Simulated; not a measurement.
**H_N in Li9S3N (Pm-3m), charge +1**

How does the lattice of Li9S3N (Pm-3m) respond to H_N at charge +1, and which states lie at the filling edge? The model is a cell of 104 host atoms with 1 N taken out and 1 H put in.

Program: an electronic-structure code. Level of theory: plane-wave PAW DFT, PBEsol; relaxation and single points of a defect supercell at fixed charge in a uniform background. Results are calculated unless marked as measured.

### Step 1. The starting structure

The cell holds 104 atoms: 72 Li, 24 S, 7 N and 1 H. Cell: a = 10.909 Å, b = 10.909 Å, c = 10.909 Å, α = 90.0°, β = 90.0°, γ = 90.0°. It derives from Li9S3N (space group Pm-3m). Nearest the centre at fractional (0.500, 0.500, 0.500): H104 at 0.00 Å, Li3 at 2.05 Å, Li27 at 2.05 Å, Li19 at 2.05 Å, Li60 at 2.05 Å, Li93 at 2.05 Å, Li69 at 2.05 Å, Li44 at 2.05 Å. The cell carries charge +1.

Known beforehand: the electronic dielectric constant, 4.54, and the static one, 11.18, from a response run on this crystal (DFPT, PBEsol) at that run's own cell.

The cell's shortest repeat is 10.9 Å.

The total moment is held at 1 μB.

### Step 2. Relaxing the atoms, PBEsol

Random displacements of about 0.05 Å break the site symmetry at the start, so that the relaxation can reach a distorted minimum if there is one. Forces are taken at the zone centre alone. The cell holds 1 electron fewer than the neutral one, with a uniform background that keeps it neutral on the whole. The electron count is odd, so at least one spin is unpaired; this run locks the moment at 1 μB.

qp1_M1.relax_smeared/input.yaml reads:

```yaml
crystal:
  lattice:
    - [10.90945604, 0.0, 0.0]
    - [0.0, 10.90945604, 0.0]
    - [0.0, 0.0, 10.90945604]
  atoms:
    - { symbol: Li, position: [0.39151863, 0.10848137, 0.39151863] }
    - { symbol: Li, position: [0.10848137, 0.10848137, 0.10848137] }
    - { symbol: Li, position: [0.39151863, 0.39151863, 0.39151863] }
    - { symbol: Li, position: [0.10848137, 0.39151863, 0.10848137] }
    - { symbol: Li, position: [0.39151863, 0.10848137, 0.10848137] }
    - { symbol: Li, position: [0.39151863, 0.39151863, 0.10848137] }
    - { symbol: Li, position: [0.25, 0.25, 0.25] }
    - { symbol: Li, position: [0.10848137, 0.39151863, 0.39151863] }
    - { symbol: Li, position: [0.10848137, 0.10848137, 0.39151863] }
    - { symbol: S, position: [0.25, 0.25, 0.0] }
    - { symbol: S, position: [0.0, 0.25, 0.25] }
    - { symbol: S, position: [0.25, 0.0, 0.25] }
    - { symbol: "N", position: [0.0, 0.0, 0.0] }
    - { symbol: Li, position: [0.39151863, 0.10848137, 0.89151863] }
    - { symbol: Li, position: [0.10848137, 0.10848137, 0.60848137] }
    - { symbol: Li, position: [0.39151863, 0.39151863, 0.89151863] }
    - { symbol: Li, position: [0.10848137, 0.39151863, 0.60848137] }
    - { symbol: Li, position: [0.39151863, 0.10848137, 0.60848137] }
    - { symbol: Li, position: [0.39151863, 0.39151863, 0.60848137] }
    - { symbol: Li, position: [0.25, 0.25, 0.75] }
    - { symbol: Li, position: [0.10848137, 0.39151863, 0.89151863] }
    - { symbol: Li, position: [0.10848137, 0.10848137, 0.89151863] }
    - { symbol: S, position: [0.25, 0.25, 0.5] }
    - { symbol: S, position: [0.0, 0.25, 0.75] }
    - { symbol: S, position: [0.25, 0.0, 0.75] }
    - { symbol: "N", position: [0.0, 0.0, 0.5] }
    - { symbol: Li, position: [0.39151863, 0.60848137, 0.39151863] }
    - { symbol: Li, position: [0.10848137, 0.60848137, 0.10848137] }
    - { symbol: Li, position: [0.39151863, 0.89151863, 0.39151863] }
    - { symbol: Li, position: [0.10848137, 0.89151863, 0.10848137] }
    - { symbol: Li, position: [0.39151863, 0.60848137, 0.10848137] }
    - { symbol: Li, position: [0.39151863, 0.89151863, 0.10848137] }
    - { symbol: Li, position: [0.25, 0.75, 0.25] }
    - { symbol: Li, position: [0.10848137, 0.89151863, 0.39151863] }
    - { symbol: Li, position: [0.10848137, 0.60848137, 0.39151863] }
    - { symbol: S, position: [0.25, 0.75, 0.0] }
    - { symbol: S, position: [0.0, 0.75, 0.25] }
    - { symbol: S, position: [0.25, 0.5, 0.25] }
    - { symbol: "N", position: [0.0, 0.5, 0.0] }
    - { symbol: Li, position: [0.39151863, 0.60848137, 0.89151863] }
    - { symbol: Li, position: [0.10848137, 0.60848137, 0.60848137] }
    - { symbol: Li, position: [0.39151863, 0.89151863, 0.89151863] }
    - { symbol: Li, position: [0.10848137, 0.89151863, 0.60848137] }
    - { symbol: Li, position: [0.39151863, 0.60848137, 0.60848137] }
    - { symbol: Li, position: [0.39151863, 0.89151863, 0.60848137] }
    - { symbol: Li, position: [0.25, 0.75, 0.75] }
    - { symbol: Li, position: [0.10848137, 0.89151863, 0.89151863] }
    - { symbol: Li, position: [0.10848137, 0.60848137, 0.89151863] }
    - { symbol: S, position: [0.25, 0.75, 0.5] }
    - { symbol: S, position: [0.0, 0.75, 0.75] }
    - { symbol: S, position: [0.25, 0.5, 0.75] }
    - { symbol: "N", position: [0.0, 0.5, 0.5] }
    - { symbol: Li, position: [0.89151863, 0.10848137, 0.39151863] }
    - { symbol: Li, position: [0.60848137, 0.10848137, 0.10848137] }
    - { symbol: Li, position: [0.89151863, 0.39151863, 0.39151863] }
    - { symbol: Li, position: [0.60848137, 0.39151863, 0.10848137] }
    - { symbol: Li, position: [0.89151863, 0.10848137, 0.10848137] }
    - { symbol: Li, position: [0.89151863, 0.39151863, 0.10848137] }
    - { symbol: Li, position: [0.75, 0.25, 0.25] }
    - { symbol: Li, position: [0.60848137, 0.39151863, 0.39151863] }
    - { symbol: Li, position: [0.60848137, 0.10848137, 0.39151863] }
    - { symbol: S, position: [0.75, 0.25, 0.0] }
    - { symbol: S, position: [0.5, 0.25, 0.25] }
    - { symbol: S, position: [0.75, 0.0, 0.25] }
    - { symbol: "N", position: [0.5, 0.0, 0.0] }
    - { symbol: Li, position: [0.89151863, 0.10848137, 0.89151863] }
    - { symbol: Li, position: [0.60848137, 0.10848137, 0.60848137] }
    - { symbol: Li, position: [0.89151863, 0.39151863, 0.89151863] }
    - { symbol: Li, position: [0.60848137, 0.39151863, 0.60848137] }
    - { symbol: Li, position: [0.89151863, 0.10848137, 0.60848137] }
    - { symbol: Li, position: [0.89151863, 0.39151863, 0.60848137] }
    - { symbol: Li, position: [0.75, 0.25, 0.75] }
    - { symbol: Li, position: [0.60848137, 0.39151863, 0.89151863] }
    - { symbol: Li, position: [0.60848137, 0.10848137, 0.89151863] }
    - { symbol: S, position: [0.75, 0.25, 0.5] }
    - { symbol: S, position: [0.5, 0.25, 0.75] }
    - { symbol: S, position: [0.75, 0.0, 0.75] }
    - { symbol: "N", position: [0.5, 0.0, 0.5] }
    - { symbol: Li, position: [0.89151863, 0.60848137, 0.39151863] }
    - { symbol: Li, position: [0.60848137, 0.60848137, 0.10848137] }
    - { symbol: Li, position: [0.89151863, 0.89151863, 0.39151863] }
    - { symbol: Li, position: [0.60848137, 0.89151863, 0.10848137] }
    - { symbol: Li, position: [0.89151863, 0.60848137, 0.10848137] }
    - { symbol: Li, position: [0.89151863, 0.89151863, 0.10848137] }
    - { symbol: Li, position: [0.75, 0.75, 0.25] }
    - { symbol: Li, position: [0.60848137, 0.89151863, 0.39151863] }
    - { symbol: Li, position: [0.60848137, 0.60848137, 0.39151863] }
    - { symbol: S, position: [0.75, 0.75, 0.0] }
    - { symbol: S, position: [0.5, 0.75, 0.25] }
    - { symbol: S, position: [0.75, 0.5, 0.25] }
    - { symbol: "N", position: [0.5, 0.5, 0.0] }
    - { symbol: Li, position: [0.89151863, 0.60848137, 0.89151863] }
    - { symbol: Li, position: [0.60848137, 0.60848137, 0.60848137] }
    - { symbol: Li, position: [0.89151863, 0.89151863, 0.89151863] }
    - { symbol: Li, position: [0.60848137, 0.89151863, 0.60848137] }
    - { symbol: Li, position: [0.89151863, 0.60848137, 0.60848137] }
    - { symbol: Li, position: [0.89151863, 0.89151863, 0.60848137] }
    - { symbol: Li, position: [0.75, 0.75, 0.75] }
    - { symbol: Li, position: [0.60848137, 0.89151863, 0.89151863] }
    - { symbol: Li, position: [0.60848137, 0.60848137, 0.89151863] }
    - { symbol: S, position: [0.75, 0.75, 0.5] }
    - { symbol: S, position: [0.5, 0.75, 0.75] }
    - { symbol: S, position: [0.75, 0.5, 0.75] }
    - { symbol: H, position: [0.5, 0.5, 0.5] }
  host:
    repeats: [2, 2, 2]
    atoms:
      - { symbol: Li, position: [0.78303726, 0.21696274, 0.78303726] }
      - { symbol: Li, position: [0.21696274, 0.21696274, 0.21696274] }
      # ... 11 more atoms of the perfect host
total_charge: 1
basis:
  ecutwfc: 420
  xc_grid: 2
hamiltonian:
  xc: pbesol
kpoints:
  mp_grid: { grid: [1, 1, 1] }
magnetization:
  spin_polarized: true
  initial_magnetization: 1
  spin_locking: { lock_magnetization: hard }
scf:
  occupations: { method: fermi_dirac, width: 0.01 }
  max_iter: 60
output:
  forces: true
  charged_corrections:
    epsilon: 4.54
    static_epsilon: 11.18
    defect_position: [0.5, 0.5, 0.5]
relax:
  f_tol: 0.01
  max_steps: 80
  random_displacement: { amplitude: 0.05, seed: 701 }
checkpoint:
  write: "../qp1_M1.relax_smeared.run"
  compress: false
  write_wavefunctions: true
  write_every: 100000
```

On the command line:

```sh
$ dft run input.yaml --threads 4 --pin off --max-ram 7536MiB --backend cpu --events-out ev --progress --plain --runs-dir out
```

Numbers of over 12 decimals in the logs are rounded to 6 here.

Output:

```text
[... repeated set-up lines and file paths are left out, and long positions are rounded to six places ...]
Engine: dft, aarch64-unknown-linux-gnu
Pseudopotentials: kind: paw
Pseudopotential: Li, paw, valence charge 3, recommended cutoff 420 eV (normal), Li.paw
Pseudopotential: S, paw, valence charge 6, recommended cutoff 420 eV (normal), S.paw
Pseudopotential: N, paw, valence charge 5, recommended cutoff 420 eV (normal), N.paw
Pseudopotential: H, paw, valence charge 1, recommended cutoff 420 eV (normal), H.paw
Functional definition: PBEsol
  exchange = pbesol_x
  correlation = pbesol_c
Crystal: 104 atoms, lattice volume = 1298.402 Å³
Basis set: ecut = 420 eV, 25413 PW (Γ), exchange–correlation on 150×150×150 points (8 copies of the dense FFT grid, shifted against one another)
Bands: 302, of which v1, the nominal top of the filled ones, is band 198 counted from 1 (197 counted from 0)
Symmetry: 1 space group operations
k-points: 1
Non-local potential: Li, projectors of the file, l = 0: 3, l = 1: 2, l = 2: 1
Non-local potential: S, projectors of the file, l = 0: 2, l = 1: 2, l = 2: 2
Non-local potential: N, projectors of the file, l = 0: 2, l = 1: 2, l = 2: 1
Non-local potential: H, projectors of the file, l = 0: 2, l = 1: 1
PAW form: soft (Blöchl's): semilocal exchange-correlation on the pseudo side does not see the compensation charge
PAW frozen core: S, regenerated for the run's functional, and the local potential with it (the file was generated under x = pbe(κ = 0.804, μ = 0.219515), c = pbe(β = 0.066725))
PAW frozen core: N, regenerated for the run's functional, and the local potential with it (the file was generated under x = pbe(κ = 0.804, μ = 0.219515), c = pbe(β = 0.066725))
PAW one-centre angular grid: Li, 110 points (default); XC on 64 Gauss nodes
PAW one-centre angular grid: S, 110 points (default); XC on 64 Gauss nodes
PAW one-centre angular grid: N, 110 points (default); XC on 64 Gauss nodes
PAW one-centre angular grid: H, 110 points (default); XC on 64 Gauss nodes
Initial density: superposition of atomic densities (chi_scale 0.1, normalization cell, long waves kept (reshape's long-wave potential 0.30 eV rms))
Starting moments: Σ|m| = 1 μB on 104 of 104 sites
Initial wavefunctions: pseudopotential atomic-orbital guess
Functional: x = pbesol(κ = 0.804, μ = 0.123457), c = pbesol(β = 0.046)
SCF iter   1: F=—  HF=-38642.454678 eV  |F-HF|=—  |Δ(HF+E_count)|=         —  Δρ=2.09e-2 (↑2.01e-2 ↓2.09e-2)  dr2=4.64e1  dr2_m=4.54e-2  M=1.000 μB ∫|m|=1.005 μB  β_m=0.30  ethr=3.10e-3  ⟨swp⟩=6.0  Hψ=2640  notcnv=0  defer=168
preconditioner: auto → Resta (q_TF=auto, 2.237 Å⁻¹)  ε∞=3.4  [insulator: Δε(μ)=0.044 eV  Ē_g=10.486 eV  σ=0.010 eV  W_gap=0.80  n_scr=250 (ndim 8)  ℏωp=16.3 eV  f_vac=0.000  D(μ)=17.82/eV (n_scr^D=80)  ε∞_Penn≈3.4]
spin=Collinear: Resta preconditioning applied to the charge; magnetization (m = ρ↑ − ρ↓) channel mixes plain (no charge-response kernel on spin).
SCF iter   2: F=—  HF=-38633.335193 eV  |F-HF|=—  |Δ(HF+E_count)|=    9.12e0  Δρ=1.26e-2 (↑1.20e-2 ↓1.26e-2)  dr2=1.42e1  dr2_m=2.66e-2  M=1.000 μB ∫|m|=1.014 μB  β_m=0.44  ethr=3.10e-3  ⟨swp⟩=2.0  Hψ=961  notcnv=0  defer=195
SCF iter   3: F=—  HF=-38629.853198 eV  |F-HF|=—  |Δ(HF+E_count)|=    3.48e0  Δρ=6.25e-3 (↑5.99e-3 ↓6.25e-3)  dr2=2.85e0  dr2_m=4.72e-3  M=1.000 μB ∫|m|=1.051 μB  β_m=0.61  ethr=3.10e-3  ⟨swp⟩=2.0  Hψ=612  notcnv=0  defer=195
SCF iter   4: F=—  HF=-38629.116030 eV  |F-HF|=—  |Δ(HF+E_count)|=   7.37e-1  Δρ=1.10e-3 (↑1.10e-3 ↓1.10e-3)  dr2=7.49e-2  dr2_m=1.73e-4  M=1.000 μB ∫|m|=1.102 μB  β_m=0.71  ethr=7.21e-4  ⟨swp⟩=3.0  Hψ=907  notcnv=0  defer=191
SCF iter   5: F=—  HF=-38629.130035 eV  |F-HF|=—  |Δ(HF+E_count)|=   1.40e-2  Δρ=5.75e-4 (↑5.75e-4 ↓5.67e-4)  dr2=1.81e-2  dr2_m=7.74e-5  M=1.000 μB ∫|m|=1.110 μB  β_m=0.72  ethr=1.90e-5  ⟨swp⟩=2.0  Hψ=633  notcnv=0  defer=191
SCF iter   6: F=—  HF=-38629.131819 eV  |F-HF|=—  |Δ(HF+E_count)|=   1.78e-3  Δρ=3.67e-4 (↑3.67e-4 ↓3.42e-4)  dr2=7.89e-3  dr2_m=5.84e-5  M=1.000 μB ∫|m|=1.112 μB  β_m=0.66  ethr=4.59e-6  ⟨swp⟩=2.0  Hψ=634  notcnv=0  defer=191
SCF iter   7: F=—  HF=-38629.131431 eV  |F-HF|=—  |Δ(HF+E_count)|=   3.88e-4  Δρ=1.32e-4 (↑1.32e-4 ↓6.80e-5)  dr2=8.14e-4  dr2_m=3.27e-5  M=1.000 μB ∫|m|=1.113 μB  β_m=0.83  ethr=2.00e-6  ⟨swp⟩=2.0  Hψ=619  notcnv=0  defer=191
SCF iter   8: F=—  HF=-38629.130621 eV  |F-HF|=—  |Δ(HF+E_count)|=   8.10e-4  Δρ=7.31e-5 (↑7.31e-5 ↓3.19e-5)  dr2=2.90e-4  dr2_m=9.31e-6  M=1.000 μB ∫|m|=1.115 μB  β_m=0.91  ethr=2.06e-7  ⟨swp⟩=2.0  Hψ=1001  notcnv=0  defer=191
SCF iter   9: F=—  HF=-38629.130605 eV  |F-HF|=—  |Δ(HF+E_count)|=   1.60e-5  Δρ=5.91e-5 (↑5.91e-5 ↓5.48e-5)  dr2=2.10e-4  dr2_m=2.41e-6  M=1.000 μB ∫|m|=1.115 μB  β_m=0.73  ethr=7.33e-8  ⟨swp⟩=2.5  Hψ=811  notcnv=0  defer=191
SCF iter  10: F=—  HF=-38629.130578 eV  |F-HF|=—  |Δ(HF+E_count)|=   2.76e-5  Δρ=2.45e-5 (↑2.45e-5 ↓1.53e-5)  dr2=2.36e-5  dr2_m=1.74e-6  M=1.000 μB ∫|m|=1.115 μB  β_m=0.66  ethr=5.31e-8  ⟨swp⟩=2.0  Hψ=616  notcnv=0  defer=191
SCF iter  11: F=—  HF=-38629.130586 eV  |F-HF|=—  |Δ(HF+E_count)|=   8.50e-6  Δρ=1.56e-5 (↑1.56e-5 ↓3.59e-6)  dr2=6.90e-6  dr2_m=9.73e-7  M=1.000 μB ∫|m|=1.115 μB  β_m=0.83  ethr=5.98e-9  ⟨swp⟩=2.5  Hψ=806  notcnv=0  defer=191
[...]
relax step   6: F+E_penalty+E_count = -38630.82600533 eV  Δ(F+E_penalty+E_count) = +1.679e-1 eV  max|allowed force component| = 2.286e-1 eV/Å  Δτ_max = 0.0832 Å  (9 SCF iters, dr2 threshold 4.97e-7 eV, rejected (line search))
relax step   7: F+E_penalty+E_count = -38631.00030791 eV  Δ(F+E_penalty+E_count) = -6.393e-3 eV  max|allowed force component| = 2.113e-2 eV/Å  Δτ_max = 0.0243 Å  (12 SCF iters, accepted)
relax step   8: F+E_penalty+E_count = -38631.00155095 eV  Δ(F+E_penalty+E_count) = -1.243e-3 eV  max|allowed force component| = 1.614e-2 eV/Å  Δτ_max = 0.0212 Å  (10 SCF iters, accepted)
relax step   9: F+E_penalty+E_count = -38631.00289859 eV  Δ(F+E_penalty+E_count) = -1.348e-3 eV  max|allowed force component| = 7.304e-3 eV/Å  Δτ_max = 0.0076 Å  (9 SCF iters, accepted)
relax step  10: F+E_penalty+E_count = -38631.00317095 eV  Δ(F+E_penalty+E_count) = -2.724e-4 eV  max|allowed force component| = 3.392e-3 eV/Å  Δτ_max = 0.0038 Å  (8 SCF iters, accepted)
[...]
relax step  11: F+E_penalty+E_count = -38631.00326492 eV  Δ(F+E_penalty+E_count) = -9.397e-5 eV  max|allowed force component| = 2.718e-3 eV/Å  Δτ_max = 0.0027 Å  (7 SCF iters, accepted)
NSCF: frozen V_eff on 1 k-points
the band table was solved once a step of the walk had ended and its energy, with any forces and stress, was formed, with the checks that follow a solve (2563 applications of the Hamiltonian). They found nothing against the state; [...]
SCF converged after 7 iterations
Stability checked in part: among states of this total moment the steps that led to this state did not find it unstable. No probe was made; neither looks for a lower state of another moment (fixed_total_moment; see scf.lower_state_search)
Magnetization: 1.0000 μB (198.0000 up, 197.0000 down)
Absolute magnetization: 1.3005 μB (∫|ρ↑−ρ↓|, with the PAW one-centre terms)
Spin contamination: 0.0029 ħ² per cell (⟨S²⟩ above its minimum at these occupations)
Per-site moments (μB) at R_I (Å): [(0.00208801, 0.842525), (0.00203983, 0.832669), (0.00282756, 0.962231), [... 101 left out ...]
Free energy (F): -38631.003265 eV
Harris-Foulkes:  -38631.003265 eV  (|F-HF|=1.32e-9)
Internal energy: -38631.002998 eV  (E = F + TS)
E sigma→0 (E₀):  -38631.003132 eV
Entropy (-TS):   -0.000267 eV (-0.003 meV/atom)
Fermi energy:    6.015017 (↑ 6.015041, ↓ 4.919377) eV
--- Per-component energies (eV) ---
  E_band       = -5955.635518
  E_kinetic    = 5134.514793
  E_local      = -12766.543705  (includes V_loc(G=0)·N_el)
  E_nonlocal   = -1379.303104
  E_hartree    = 3922.656648
  E_xc         = -3543.435218
  E_vxc        = -3694.900800  (∫ρ·V_xc dr)
  E_paw        = -16289.418792  (= ΣΔE_a)
  E_vpaw       = -1094.718226  (= ΣTr[D̂ρ^β])
  E_aug_tail   = 0.001133  (compensation charges beyond the density's cutoff)
  E_ewald      = -13711.158228
  E_core_change = 1.683475  (= ΣΔE_core)
  E_smearing   = -0.000267  (= −TS)
  E_closure    = -0.000000  (closes the sum)
  E_deformation_potential = 13.982947  (in the stress; not in F)
  Σ components = -38631.003265   (vs F -38631.003265, Δ=0.00e0)
--- Forces (eV/Å), atoms counted from 1 ---
  atom   1  Li     0.00023150    -0.00042583    -0.00168299
  atom   2  Li    -0.00122072    -0.00130578     0.00203393
  atom   3  Li    -0.00002922    -0.00000437    -0.00046673
  [... 15 atoms left out ...]
  atom  19  Li    -0.00058297    -0.00039713     0.00100241
  [... 7 atoms left out ...]
  atom  27  Li    -0.00031651    -0.00042103    -0.00167674
  [... 16 atoms left out ...]
  atom  44  Li    -0.00017235    -0.00065883     0.00177524
  [... 6 atoms left out ...]
  atom  51  S     -0.00003015     0.00023154     0.00022561
  [... 8 atoms left out ...]
  atom  60  Li    -0.00087141     0.00157009    -0.00060394
  [... 8 atoms left out ...]
  atom  69  Li    -0.00110356     0.00145326     0.00025805
  [... 17 atoms left out ...]
  atom  87  Li     0.00115810    -0.00003114    -0.00168869
  [... 5 atoms left out ...]
  atom  93  Li     0.00163929     0.00011689     0.00132049
  [... 10 atoms left out ...]
  atom 104  H     -0.00036259    -0.00100330    -0.00013889
  max |Σ_I F_I| component: 3.44e-6 eV/Å
--- Charged-cell corrections in eV (Makov–Payne, q = +1.000 e, ε = 11.180) ---
  F (periodic)     = -38631.003265  (uncorrected; the corrections below are reported, never added to it)
  E_corr1          = +0.167487  (monopole, q²α_M/2εL)
  F Makov-Payne    = -38630.835778  (F + E_corr1; no measured alignment; for a localised charge, not one spread in a band: unchecked)
  no potential alignment in this run, which stands beside a crystal: run the host's input off dft write-host-input, and read the two finished runs by dft place-levels (neither reads a slab, a wire or a sheet, whose cell leaves a vacuum)
--- Band table (eV) ---
  k-point 0 ↑: bands = ["-41.5905", "-41.5904", "-41.5904", "-41.5903", [... 294 left out ...] "11.2986", "11.3176", "11.3547", "11.3551"]
  k-point 0 ↓: bands = ["-41.5905", "-41.5905", "-41.5904", "-41.5904", [... 294 left out ...] "11.3117", "11.3259", "11.3744", "11.3744"]
--- Relaxed structure (11 steps of the walk, 9 accepted, 0 SCFs on fresh bases) ---
  F+E_penalty+E_count = -38631.00326492 eV   max|allowed force component| = 2.718e-3 eV/Å
  atoms:
    - { symbol: Li, position: [0.391938, 0.107902, 0.392075] }
    - { symbol: Li, position: [0.106640, 0.107385, 0.106470] }
    - { symbol: Li, position: [0.377192, 0.375437, 0.377323] }
    [... 15 atoms left out ...]
    - { symbol: Li, position: [0.377217, 0.375494, 0.622880] }
    [... 7 atoms left out ...]
    - { symbol: Li, position: [0.377171, 0.624264, 0.377398] }
    [... 16 atoms left out ...]
    - { symbol: Li, position: [0.377185, 0.624304, 0.622837] }
    [... 6 atoms left out ...]
    - { symbol: S, position: [0.251335, 0.499874, 0.748862] }
    [... 8 atoms left out ...]
    - { symbol: Li, position: [0.623107, 0.375330, 0.377298] }
    [... 8 atoms left out ...]
    - { symbol: Li, position: [0.623103, 0.375318, 0.622950] }
    [... 17 atoms left out ...]
    - { symbol: Li, position: [0.622886, 0.624194, 0.377448] }
    [... 5 atoms left out ...]
    - { symbol: Li, position: [0.622886, 0.624166, 0.622839] }
    [... 10 atoms left out ...]
    - { symbol: H, position: [0.500094, 0.500048, 0.500153] }
```

Wall time 4.2 min (4 threads of Arm Neoverse V1, shared host); peak memory 2.4 GiB.

Relaxation path:

| step | energy less that of the first step (eV) | largest force component (eV/Å) |
| --- | --- | --- |
| 1 | 0.0000 | 0.9406 |
| 2 | -1.2724 | 0.3414 |
| 3 | -1.7867 | 0.1426 |
| 4 | -1.6737 | 0.3232 |
| 5 | -1.8633 | 0.0564 |
| 6 | -1.6954 | 0.2286 |
| 7 | -1.8697 | 0.0211 |
| 8 | -1.8710 | 0.0161 |
| 9 | -1.8723 | 0.0073 |
| 10 | -1.8726 | 0.0034 |
| 11 | -1.8727 | 0.0027 |

Relaxation steps 4, 6 were tried and not accepted.

The atoms that moved most (Å, from the sites as typed, ahead of the random displacement, the mean shift of all atoms taken out):

| atom | dx | dy | dz | length |
| --- | --- | --- | --- | --- |
| Li69 | 0.159 | -0.175 | 0.157 | 0.283 |
| Li60 | 0.159 | -0.175 | -0.156 | 0.283 |
| Li44 | -0.157 | 0.175 | 0.155 | 0.282 |
| Li27 | -0.158 | 0.174 | -0.155 | 0.282 |
| Li3 | -0.157 | -0.173 | -0.156 | 0.281 |
| Li19 | -0.157 | -0.173 | 0.156 | 0.281 |
| Li93 | 0.156 | 0.173 | 0.155 | 0.280 |
| Li87 | 0.156 | 0.173 | -0.155 | 0.280 |

The largest force component ends at 0.0027 eV/Å, within the tolerance of 0.01 eV/Å. The energy fell by 1.87 eV, counted from the randomly displaced start.

Neighbours of H104 at the end:

| atom | distance (Å) |
| --- | --- |
| Li93 | 2.328 |
| Li87 | 2.328 |
| Li44 | 2.330 |
| Li27 | 2.330 |
| Li19 | 2.332 |
| Li3 | 2.333 |
| Li69 | 2.334 |
| Li60 | 2.334 |

(Continued in part 2 of 2.)

[Logs are printed without paths, hosts, clocks, repeated set-up lines and the standing remarks that a program may print on its own settings, such as how far it seeks lower states.]

[Hosts, paths, dates, database ids (printed as entryN), source tags and the programs' standing remarks are cut or masked in the printed files.]

[A defect's name tells the site on which it was built; relaxed atoms can leave that site.]

[For some hosts the program warned that the k-mesh of the response run may be too coarse for force constants and the static dielectric constant; such warnings are not shown here.]
